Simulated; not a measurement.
## The valence band of AuCu as photoemission sees it

Aim: the valence spectrum of AuCu from He I to hard X-rays, and which orbitals make each feature.

Method: DFT, r2SCAN, plane-wave PAW, default files, scalar-relativistic, in the first sound run; inputs show where later runs differ.

Most raw output is cut from this account.

The database entry behind the starting cell is an old determination (1936), so it need not match the best structure at ambient conditions.

## (1) Set-up

Symmetry: P4/mmm, No. 123, tetragonal system. The conventional cell has a = 2.811 Å, b = 2.811 Å, c = 3.685 Å, α = 90.00°, β = 90.00°, γ = 90.00°. Nearest to Au lie 8 Cu at 2.71 Å and 4 Au at 2.81 Å. Cu has 8 Au at 2.71 Å and 4 Cu at 2.81 Å nearest. Farther neighbours are not listed.

Structure file:

```cif
data_structure
_symmetry_space_group_name_H-M 'P 1'
_symmetry_Int_Tables_number 1
_cell_length_a 2.8107
_cell_length_b 2.8107
_cell_length_c 3.6850
_cell_angle_alpha 90.000
_cell_angle_beta 90.000
_cell_angle_gamma 90.000
_cell_volume 29.11
loop_
_atom_site_label
_atom_site_type_symbol
_atom_site_fract_x
_atom_site_fract_y
_atom_site_fract_z
_atom_site_occupancy
Au1 Au 0.00000 0.00000 0.00000 1
Cu2 Cu 0.50000 0.50000 0.50000 1
```

## (2) The base run

First the ground state, then the DOS by atom and shell, which the cross sections turn into spectra. The DOS is taken on a denser mesh than the density.

input.yaml reads:

```yaml
crystal:
  lattice:
    - [2.8107494552, 0.0, 0.0]
    - [0.0, 2.8107494552, 0.0]
    - [0.0, 0.0, 3.685]
  atoms:
    - { symbol: Au, position: [0.0, 0.0, 0.0] }
    - { symbol: Cu, position: [0.5, 0.5, 0.5] }
kpoints:
  mp_grid: { grid: [14, 14, 10] }
  band_path:
    path:
      - [[0.0, 0.0, 0.0], [0.0, 0.5, 0.0], [0.5, 0.5, 0.0], [0.0, 0.0, 0.0], [0.0, 0.0, 0.5], [0.0, 0.5, 0.5], [0.5, 0.5, 0.5], [0.0, 0.0, 0.5]]
      - [[0.0, 0.5, 0.0], [0.0, 0.5, 0.5]]
      - [[0.5, 0.5, 0.0], [0.5, 0.5, 0.5]]
    npoints: 10
scf:
  occupations: { method: fermi_dirac, width: 0.05 }
  n_extra_bands: 8
hamiltonian:
  xc: r2scan
  pseudopotentials: { kind: paw }
output:
  forces: true
  stress: true
  dos:
    projected: true
    de: 0.05
    e_range: [-28, 12]
    nscf_kmesh: { grid: [24, 24, 18] }
  fatbands: true
```

Launch:

```bash
$ dft run input.yaml --threads 2 --pin off --max-ram 4096MiB --backend cpu --events-out ev --progress --plain --runs-dir out
```

Wall time 30 s (2 threads of Arm Neoverse V2, shared host); peak memory 0.68 GiB; 60 s of CPU time.

Numbers from this step:

```
free energy                                    : -19794.8531 eV
energy at zero smearing                        : -19794.8507 eV
smearing term TS                               : 0.004870 eV
Fermi energy                                   : 18.87 eV
symmetry operations                            : 16
pressure                                       : -0.07606 GPa
zero of energy                                 : Fermi level
share of occupied states in no projected shell : 0.0147 of the occupied states in the window
DOS at the Fermi level                         : 0.5665 states/eV/cell
```

Electronic bands along the path, in eV, zero at the Fermi level; # counts the bands kept:

```tsv
point	#8	#9	#10	#11	#12	#13	#14
Γ	-2.31	-1.84	-1.59	-1.59	2.20	8.41	10.47
halfway	-2.69	-2.25	-2.22	-1.88	4.59	5.28	8.94
X	-3.11	-2.54	-2.31	-0.94	-0.21	9.78	9.86
halfway	-2.18	-1.92	-1.91	-0.37	0.08	9.59	10.75
M	-1.77	-1.50	-1.50	0.71	0.71	5.32	7.25
halfway	-2.49	-2.43	-2.15	-1.54	5.63	6.59	7.21
Γ	-2.31	-1.84	-1.59	-1.59	2.20	8.41	10.47
halfway	-2.54	-2.00	-2.00	-1.96	-0.98	11.92	11.92
Z	-2.99	-2.49	-2.44	-2.44	-2.11	14.81	15.14
halfway	-2.92	-1.91	-1.89	-1.85	-1.71	8.36	8.59
R	-1.87	-1.72	-1.69	-1.03	-1.00	2.73	4.64
halfway	-2.50	-2.08	-1.90	2.35	2.40	3.03	4.75
A	-2.29	-1.82	-1.77	5.68	5.68	5.75	6.43
halfway	-2.47	-2.44	-2.36	-0.59	0.13	9.13	9.55
Z	-2.99	-2.49	-2.44	-2.44	-2.11	14.81	15.14
jump to X	-3.11	-2.54	-2.31	-0.94	-0.21	9.78	9.86
halfway	-2.87	-2.03	-1.99	-0.92	-0.32	5.19	6.58
R	-1.87	-1.72	-1.69	-1.03	-1.00	2.73	4.64
jump to M	-1.77	-1.50	-1.50	0.71	0.71	5.32	7.25
halfway	-2.05	-1.82	-1.77	2.84	2.84	5.55	6.43
A	-2.29	-1.82	-1.77	5.68	5.68	5.75	6.43
```

Of the projections kept (Au s, Au d, Cu s, Cu d, not projected), the largest for each band there; the rest of the weight can lie on other orbitals:

```tsv
point	#8	#9	#10	#11	#12	#13	#14
Γ	Cu d 0.83	Cu d 0.82	Cu d 0.75	Cu d 0.75	not projected 1.00	Cu s 0.45	not projected 1.00
X	Cu d 0.99	Cu d 1.00	Cu d 1.00	Cu d 0.61	Au d 0.49	not projected 0.99	not projected 0.96
M	Cu d 1.00	Cu d 0.76	Cu d 0.76	not projected 1.00	not projected 1.00	Au s 0.88	Cu s 0.92
Γ	Cu d 0.83	Cu d 0.82	Cu d 0.75	Cu d 0.75	not projected 1.00	Cu s 0.45	not projected 1.00
Z	Au d 1.00	Cu d 0.89	Cu d 1.00	Cu d 1.00	Cu d 1.00	not projected 1.00	not projected 1.00
R	Cu d 0.94	Cu d 0.82	Cu d 0.72	not projected 1.00	not projected 1.00	Au s 0.78	Cu s 0.86
```

The DOS has structure finer than the step of the table below, so its rows give means over 1 eV, whole bins alone (the curve runs from -11.6 to 11.9 eV). Peaks (eV: height): total -4.3: 4.98, -2.9: 6.60, -2.4: 8.24, -1.9: 9.08; Cu 3d -2.9: 5.70, -2.4: 7.34, -1.9: 7.09; Au 5d -6.6: 2.35, -5.9: 3.34, -4.3: 3.80, -1.9: 1.85; Au 6s -7.0: 0.311, -5.9: 0.244, -4.2: 0.158, 0.1: 0.151; Cu 4s -6.6: 0.286, -6.2: 0.271, -1.0: 0.143, 4.8: 0.171.

* holds the states left over by the projection beside any projected weight of its own, shared among the starred shells. The DOS by E, zero at the Fermi level; means over each step; values in states/eV/cell:

```tsv
E (eV)	total	Cu 3d	Au 5d	Au 6s	Cu 4s	Au 6p*	Cu 4p*
-11	0	0	0	0	0	0	0
-10	0.0448	7.7e-5	3.7e-4	0.0247	0.0194	1.5e-4	8.2e-5
-9	0.180	0.00102	0.00665	0.101	0.0704	0.00111	4.6e-4
-8	0.360	0.00790	0.0570	0.190	0.101	0.00249	0.00120
-7	1.76	0.116	1.18	0.245	0.209	0.00646	0.00403
-6	3.02	0.318	2.43	0.119	0.125	0.0151	0.0126
-5	2.91	0.428	2.29	0.112	0.0411	0.0206	0.0186
-4	2.79	0.583	2.01	0.109	0.0608	0.0185	0.0161
-3	3.88	3.07	0.581	0.0446	0.107	0.0418	0.0384
-2	6.12	4.95	1.03	0.0483	0.0557	0.0175	0.0164
-1	0.667	0.292	0.107	0.0929	0.111	0.0325	0.0319
0	0.536	0.0934	0.0873	0.128	0.0988	0.0643	0.0639
1	0.524	0.0492	0.0602	0.123	0.100	0.0960	0.0958
2	0.459	0.0256	0.0335	0.0874	0.0896	0.112	0.112
3	0.430	0.0170	0.0223	0.0900	0.0714	0.115	0.115
4	0.521	0.0159	0.0232	0.119	0.115	0.124	0.124
5	0.545	0.00881	0.0199	0.0766	0.147	0.147	0.147
6	0.639	0.00664	0.0152	0.0884	0.146	0.192	0.192
7	0.610	0.00407	0.00982	0.0570	0.106	0.217	0.217
8	0.658	0.00269	0.00734	0.0451	0.0726	0.265	0.265
9	0.735	0.00199	0.00518	0.0353	0.0464	0.323	0.323
10	0.845	0.00155	0.00362	0.0191	0.0274	0.397	0.397
11	0.856	1.0e-3	0.00252	0.00982	0.0137	0.414	0.414
```

Sums over each group's atoms; a table of it gives point samples, which can step over narrow peaks. Table of DOS of the group by E, zero at the Fermi level; values in states/eV:

```tsv
E (eV)	Cu2: Cu 3d	Au1: Au 5d	Au1: Au 6s	Cu2: Cu 4s
-10	5.2e-5	2.3e-4	0.0209	0.0167
-8	0.00683	0.0518	0.194	0.101
-6	0.392	2.98	0.152	0.120
-4	0.515	2.01	0.112	0.0589
-2	6.10	1.55	0.0494	0.0449
0	0.0899	0.101	0.141	0.0982
2	0.0252	0.0331	0.0872	0.0901
4	0.0167	0.0248	0.126	0.125
6	0.00670	0.0154	0.0943	0.149
8	0.00266	0.00728	0.0444	0.0712
10	0.00160	0.00362	0.0191	0.0278
```

This run's widths, added to any smearing of the DOS itself: Gaussian 0.45 eV, Lorentzian 0.1 eV plus 0.05 an eV of depth. Intensity against binding energy, zero at the Fermi level; values in % of the maximum within 13 eV:

```tsv
binding energy (eV)	21.2 eV	60 eV	1486.7 eV	8047.8 eV
-1	1.03	0.828	1.04	0.847
0	4.21	3.23	4.50	4.61
1	12.1	11.1	13.0	10.1
2	95.2	97.7	98.8	53.1
3	58.8	61.0	61.4	33.0
4	81.7	48.3	77.6	80.8
5	90.5	50.5	85.2	92.0
6	92.1	50.1	86.8	95.7
7	44.5	23.9	42.9	49.7
8	7.58	4.13	8.02	10.9
9	2.59	1.44	2.99	4.48
10	1.28	0.737	1.40	1.91
11	0.790	0.466	0.789	0.908
```

Maxima picked by a test of local sharpness, so broad peaks and shoulders can be missing; peaks within 0.45 eV of a curve's cut are left out. Valence peaks, by row:

```tsv
photon energy (eV)	binding energy (eV)	height (% of the maximum within 13 eV)	main shell	its share (%)
21.2	5.85	94.14	Au 5d	95.87
21.2	4.35	100	Au 5d	93
21.2	2.05	96.22	Cu 3d	53.58
60	5.8	51.43	Au 5d	89.07
60	4.35	57.45	Au 5d	82.31
60	2.1	100	Cu 3d	77.94
1487	5.85	88.62	Au 5d	94.23
1487	4.35	94.49	Au 5d	91.07
1487	2.05	100	Cu 3d	58.31
8048	5.85	97.28	Au 5d	96.65
8048	4.35	100	Au 5d	96.89
8048	2	53.5	Au 5d	87.93
```

Shapes are the site's partial DOS without matrix elements, which overweights lines from ligand s bands. Intensity against emission energy less the core level's binding energy, zero at the Fermi level; read off at these points; values in % of the unpolarised maximum:

```tsv
emission energy less the core level's binding energy (eV)	Au L-beta5	Cu L-alpha
-11.500	20.4	0.403
-11.250	21.8	0.430
-11.000	23.4	0.461
-10.750	25.2	0.495
-10.500	27.1	0.534
-10.250	29.2	0.578
-10.000	31.5	0.629
-9.750	34.1	0.689
-9.500	37.0	0.759
-9.250	40.1	0.843
-9.000	43.5	0.945
-8.750	47.2	1.07
-8.500	51.1	1.23
-8.250	55.4	1.44
-8.000	59.9	1.73
-7.750	64.5	2.12
-7.500	69.3	2.67
-7.250	74.1	3.40
-7.000	78.8	4.27
-6.750	83.3	5.24
-6.500	87.5	6.30
-6.250	91.2	7.51
-6.000	94.3	8.78
-5.750	96.8	9.92
-5.500	98.6	10.9
-5.250	99.7	12.0
-5.075	100.0	12.9
-5.000	100.0	13.3
-4.750	99.5	15.2
-4.500	98.4	17.3
-4.250	96.5	19.5
-4.000	94.2	22.1
-3.750	91.3	26.9
-3.500	88.1	36.0
-3.250	84.5	50.7
-3.000	80.8	68.5
-2.750	76.9	84.2
-2.500	73.0	95.3
-2.250	69.1	99.8
-2.000	65.1	93.6
-1.750	61.1	75.4
-1.500	57.3	51.8
-1.250	53.4	32.9
-1.000	49.8	21.6
-0.750	46.2	15.1
-0.500	42.9	11.1
-0.250	39.7	8.27
0.000	36.8	6.19
0.250	34.0	4.65
0.500	31.5	3.61
0.750	29.2	2.93
1.000	27.1	2.45
1.250	25.1	2.08
```

Sums over each group's atoms; left-over states aren't shared out by site. Site centres, by row:

```tsv
group	element	shell	occupied states	centre of occupied part (eV)	centre up to the window's top (eV)
Au1	Au	6s	1.141	-5.625	-1.539
Au1	Au	5d	9.73	-4.806	-4.611
Cu2	Cu	4s	0.9493	-5.108	-0.02903
Cu2	Cu	3d	9.814	-2.714	-2.626
```

Recipe: projected DOS times atomic cross section and asymmetry factor (unpolarised light, 60° from the beam), occupied states only, Fermi edge at 77 K, a Lorentzian width of 0.1 eV growing by 0.05 eV per eV of binding energy, and a resolution of 0.45 eV. Curves are cut 10 eV under the photon energy, above any shell that the free atom's threshold puts out of reach, or at the lower edge of the window: 11.2 eV at 21.2 eV, 11.6 eV at 60 eV, 11.6 eV at 1486.7 eV and 11.6 eV at 8047.8 eV. A star in tables and legends marks shells that hold the states left over by the projection (1.5 % of the filled ones), a stand-in for orbitals that the files don't project on. Matrix elements of the solid and inelastic losses aren't modelled, nor non-dipole terms, which matter above 3 keV.

How the area divides among the shells (%):

```tsv
shell	21.2 eV	60 eV	1486.7 eV	8047.8 eV
Au 6s	0.3	0.1	1.0	4.2
Au 5d	78.7	56.2	74.1	91.5
Cu 4s	0.1	0.1	0.9	1.8
Cu 3d	20.8	43.6	23.9	2.3
```

At the Fermi level the DOS is 0.57 states/eV a cell, and on the broadened curves Au 6s holds 26 % of the total there.

## (3) With spin–orbit coupling

This step: DFT, r2SCAN, plane-wave PAW, default files, with spin-orbit coupling.

Spin–orbit coupling splits and shifts levels of heavy atoms, so the bands are solved again with spinors.

Changes to input.yaml since step 2:

```diff
@@ -18,6 +18,6 @@
   occupations: { method: fermi_dirac, width: 0.05 }
-  n_extra_bands: 8
+  n_extra_bands: 16
 hamiltonian:
   xc: r2scan
-  pseudopotentials: { kind: paw }
+  pseudopotentials: { kind: paw_fr }
 output:
@@ -30,2 +30,6 @@
     nscf_kmesh: { grid: [24, 24, 18] }
+    method: { smearing: { sigma: 0.08, scheme: gaussian } }
   fatbands: true
+magnetization:
+  noncollinear: true
+  spin_orbit: true
```

The job ended after 5.1 min (2 threads; peak memory 1.7 GiB).

This step gave:

```yaml
free_energy: -19768.2220 eV
energy_at_zero_smearing: -19768.2195 eV
smearing_term_ts: 0.005018 eV
fermi_energy: 18.88 eV
pressure: -1.159 GPa
share_of_occupied_states_in_no_projected_shell: 0.0154 of the occupied states in the window
dos_at_the_fermi_level: 0.5118 states/eV/cell
```

Electronic bands along the path, in eV, zero at the Fermi level; # counts the bands kept:

```tsv
point	#17	#18	#19	#20	#21	#22	#23	#24
Γ	-1.90	-1.90	-1.72	-1.72	-1.35	-1.35	2.06	2.06
halfway	-2.26	-2.26	-2.17	-2.17	-1.83	-1.83	4.49	4.49
X	-2.54	-2.54	-2.29	-2.29	-0.95	-0.95	-0.14	-0.14
halfway	-1.91	-1.91	-1.88	-1.88	-0.39	-0.39	0.11	0.11
M	-1.39	-1.39	-1.26	-1.26	0.18	0.18	1.02	1.02
halfway	-2.39	-2.39	-2.08	-2.08	-1.52	-1.52	5.49	5.49
Γ	-1.90	-1.90	-1.72	-1.72	-1.35	-1.35	2.06	2.06
halfway	-2.15	-2.15	-2.06	-2.06	-1.75	-1.75	-0.98	-0.98
Z	-2.67	-2.67	-2.40	-2.40	-2.35	-2.35	-2.09	-2.09
halfway	-1.97	-1.97	-1.95	-1.95	-1.74	-1.74	-1.61	-1.61
R	-1.70	-1.70	-1.56	-1.56	-1.48	-1.48	-0.72	-0.72
halfway	-2.06	-2.06	-1.88	-1.88	1.98	1.98	2.66	2.66
A	-1.78	-1.78	-1.77	-1.77	4.63	4.63	5.75	5.75
halfway	-2.39	-2.39	-2.32	-2.32	-0.58	-0.58	0.17	0.17
Z	-2.67	-2.67	-2.40	-2.40	-2.35	-2.35	-2.09	-2.09
jump to X	-2.54	-2.54	-2.29	-2.29	-0.95	-0.95	-0.14	-0.14
halfway	-2.01	-2.01	-1.99	-1.99	-0.95	-0.95	-0.28	-0.28
R	-1.70	-1.70	-1.56	-1.56	-1.48	-1.48	-0.72	-0.72
jump to M	-1.39	-1.39	-1.26	-1.26	0.18	0.18	1.02	1.02
halfway	-1.76	-1.76	-1.68	-1.68	2.31	2.31	3.17	3.17
A	-1.78	-1.78	-1.77	-1.77	4.63	4.63	5.75	5.75
```

Of the projections kept (Au s, Au d, Cu s, Cu d, not projected), the largest for each band there; the rest of the weight can lie on other orbitals:

```tsv
point	#17	#18	#19	#20	#21	#22	#23	#24
Γ	Cu d 0.84	Cu d 0.84	Cu d 0.77	Cu d 0.77	Cu d 0.65	Cu d 0.65	not projected 1.00	not projected 1.00
X	Cu d 1.00	Cu d 1.00	Cu d 1.00	Cu d 1.00	Cu d 0.62	Cu d 0.62	Au d 0.50	Au d 0.50
M	Cu d 0.70	Cu d 0.70	Cu d 0.52	Cu d 0.52	not projected 1.00	not projected 1.00	not projected 1.00	not projected 1.00
Γ	Cu d 0.84	Cu d 0.84	Cu d 0.77	Cu d 0.77	Cu d 0.65	Cu d 0.65	not projected 1.00	not projected 1.00
Z	Cu d 0.95	Cu d 0.95	Cu d 1.00	Cu d 1.00	Cu d 0.94	Cu d 0.94	Cu d 1.00	Cu d 1.00
R	Cu d 0.83	Cu d 0.83	Cu d 0.61	Cu d 0.61	not projected 1.00	not projected 1.00	not projected 1.00	not projected 1.00
```

This run's widths, added to any smearing of the DOS itself: Gaussian 0.35 eV, Lorentzian 0.2 eV plus 0.05 an eV of depth. The intensity by binding energy, zero at the Fermi level; values in % of the maximum within 13 eV:

```tsv
binding energy (eV)	21.2 eV	100 eV	150 eV	1486.7 eV	8047.8 eV
-1.0	1.66	1.07	0.977	1.64	1.31
-0.5	2.39	1.57	1.44	2.38	1.95
0.0	6.18	3.59	3.23	6.24	6.28
0.5	10.3	6.89	6.41	10.5	9.86
1.0	17.1	13.3	12.7	17.5	13.8
1.5	50.2	43.1	41.7	50.4	32.5
2.0	98.4	96.5	95.6	99.4	54.4
2.5	82.6	90.0	90.6	84.3	40.7
3.0	70.0	64.6	63.4	70.4	41.7
3.5	64.9	33.7	28.5	62.8	53.7
4.0	87.5	30.1	20.8	83.0	80.2
4.5	92.1	27.7	17.1	87.0	86.6
5.0	92.3	25.2	14.3	87.0	88.9
5.5	80.0	20.7	11.1	75.6	78.6
6.0	80.9	18.7	8.58	76.2	80.3
6.5	99.7	21.5	8.88	93.8	99.7
7.0	74.7	16.1	6.66	71.0	77.4
7.5	33.4	7.48	3.34	32.5	37.4
8.0	13.6	3.22	1.60	13.8	17.4
8.5	7.13	1.79	0.978	7.59	10.3
9.0	4.36	1.16	0.678	4.79	6.72
9.5	2.94	0.821	0.501	3.25	4.54
10.0	2.11	0.611	0.380	2.24	2.93
10.5	1.59	0.475	0.299	1.61	1.89
11.0	1.26	0.387	0.248	1.25	1.39
11.5	-	0.325	0.211	1.02	1.10
```

Spectra as before, but with a recipe of its own (widths, and in some runs the light), which changes peak heights and what is resolved: Gaussian 0.35 eV, Lorentzian 0.2 eV plus 0.05 times the binding energy, linear light, analyser at 0°, Fermi edge at 20 K; some photon energies differ too.

The two runs compared:

```tsv
quantity	this run	base run	difference
DOS at the Fermi level (states/eV/cell)	0.5118	0.5665	-0.0547
```

## (4) With RPBE

This step: DFT, RPBE, plane-wave PAW, default files, scalar-relativistic.

The run is repeated with RPBE on the same cell, to see how much the levels hang on the functional.

input.yaml, the sections that differ from step 3:

```yaml
scf:
  occupations: { method: fermi_dirac, width: 0.05 }
  n_extra_bands: 8
hamiltonian:
  xc: rpbe
  pseudopotentials: { kind: paw }
output:
  forces: true
  stress: true
  dos:
    projected: true
    de: 0.05
    e_range: [-28, 12]
    nscf_kmesh: { grid: [24, 24, 18] }
  fatbands: true
# crystal, kpoints: as in step 3
# magnetization: removed
```

Elapsed: 14 s, on 2 threads; peak memory 0.56 GiB.

This step gave:

- free energy: -19793.9067 eV
- energy at zero smearing: -19793.9041 eV
- smearing term TS: 0.005147 eV
- Fermi energy: 19.16 eV
- pressure: 9.177 GPa
- DOS at the Fermi level: 0.5966 states/eV/cell

Electronic bands along the path, in eV, zero at the Fermi level; # counts the bands kept:

```tsv
point	#8	#9	#10	#11	#12	#13	#14
Γ	-2.15	-1.70	-1.48	-1.48	2.07	8.02	10.02
halfway	-2.57	-2.12	-2.07	-1.76	4.35	5.07	8.53
X	-2.98	-2.41	-2.20	-0.87	-0.17	9.39	9.48
halfway	-2.03	-1.80	-1.80	-0.37	0.10	9.19	10.26
M	-1.64	-1.39	-1.39	0.63	0.63	5.15	6.85
halfway	-2.36	-2.30	-2.00	-1.43	5.38	6.26	6.92
Γ	-2.15	-1.70	-1.48	-1.48	2.07	8.02	10.02
halfway	-2.38	-1.89	-1.89	-1.83	-0.97	11.42	11.42
Z	-2.78	-2.36	-2.33	-2.33	-1.98	14.28	14.58
halfway	-2.78	-1.79	-1.76	-1.75	-1.61	8.01	8.19
R	-1.73	-1.60	-1.56	-1.09	-1.08	2.68	4.38
halfway	-2.36	-1.95	-1.76	2.23	2.29	2.96	4.46
A	-2.15	-1.68	-1.64	5.37	5.49	5.49	6.20
halfway	-2.33	-2.32	-2.22	-0.52	0.12	8.68	9.14
Z	-2.78	-2.36	-2.33	-2.33	-1.98	14.28	14.58
jump to X	-2.98	-2.41	-2.20	-0.87	-0.17	9.39	9.48
halfway	-2.75	-1.89	-1.88	-0.88	-0.30	5.01	6.23
R	-1.73	-1.60	-1.56	-1.09	-1.08	2.68	4.38
jump to M	-1.64	-1.39	-1.39	0.63	0.63	5.15	6.85
halfway	-1.91	-1.68	-1.64	2.72	2.72	5.36	6.04
A	-2.15	-1.68	-1.64	5.37	5.49	5.49	6.20
```

Of the projections kept (Au s, Au d, Cu s, Cu d, not projected), the largest for each band there; the rest of the weight can lie on other orbitals:

```tsv
point	#8	#9	#10	#11	#12	#13	#14
Γ	Cu d 0.83	Cu d 0.80	Cu d 0.74	Cu d 0.74	not projected 1.00	Cu s 0.45	not projected 1.00
X	Cu d 0.99	Cu d 1.00	Cu d 1.00	Cu d 0.63	Au d 0.50	not projected 0.96	not projected 0.99
M	Cu d 1.00	Cu d 0.75	Cu d 0.75	not projected 1.00	not projected 1.00	Au s 0.88	Cu s 0.92
Γ	Cu d 0.83	Cu d 0.80	Cu d 0.74	Cu d 0.74	not projected 1.00	Cu s 0.45	not projected 1.00
Z	Au d 1.00	Cu d 0.90	Cu d 1.00	Cu d 1.00	Cu d 1.00	not projected 1.00	not projected 1.00
R	Cu d 0.94	Cu d 0.81	Cu d 0.71	not projected 1.00	not projected 1.00	Au s 0.78	Cu s 0.85
```

Maxima picked by a test of local sharpness, so broad peaks and shoulders can be missing; peaks within 0.45 eV of a curve's cut are left out. Valence peaks, by row:

```tsv
photon energy (eV)	binding energy (eV)	height (% of the maximum within 13 eV)	main shell	its share (%)
21.2	5.65	90.32	Au 5d	95.88
21.2	4.05	100	Au 5d	92.85
21.2	2.7	59.68	Cu 3d	62.49
21.2	1.8	98.75	Au 5d	51.04
40.8	5.65	87.16	Au 5d	95.63
40.8	4.05	96.85	Au 5d	92.29
40.8	2.7	61.19	Cu 3d	65
40.8	1.8	100	Cu 3d	51.45
1254	5.65	70.72	Au 5d	92.69
1254	4.05	79.71	Au 5d	88.18
1254	2.7	64.84	Cu 3d	73.35
1254	1.8	100	Cu 3d	61.52
1487	5.65	83.02	Au 5d	94.27
1487	4.05	92.37	Au 5d	90.85
1487	2.7	62.42	Cu 3d	66.96
1487	1.8	100	Cu 3d	54.06
9252	5.65	93.66	Au 5d	96.54
9252	4.05	100	Au 5d	96.95
9252	1.8	58.19	Au 5d	90.45
```

Spectra as before, but with a recipe of its own (widths, and in some runs the light), which changes peak heights and what is resolved: Gaussian 0.2 eV, Lorentzian 0.05 eV plus 0.03 times the binding energy, unpolarised light, analyser at 54.7°, Fermi edge at 300 K; some photon energies differ too.

The two runs compared:

```tsv
quantity	this run	base run	difference
DOS at the Fermi level (states/eV/cell)	0.5966	0.5665	0.0301
```

[end of part 1 of 2]

[Logs are printed without paths, hosts, clocks, repeated set-up lines and the standing remarks that a program may print on its own settings, such as how far it seeks lower states.]

[Hosts, paths, dates, database ids (printed as entryN), source tags and the programs' standing remarks are cut or masked in the printed files.]

[Maps of the electrostatic potential energy from the program leave out the sawtooth potential of an applied field or a dipole correction, so their vacuum need not be flat; work functions include it.]

[Peak lists hold at most the 14 tallest peaks of each spectrum; further lines can be left out.]
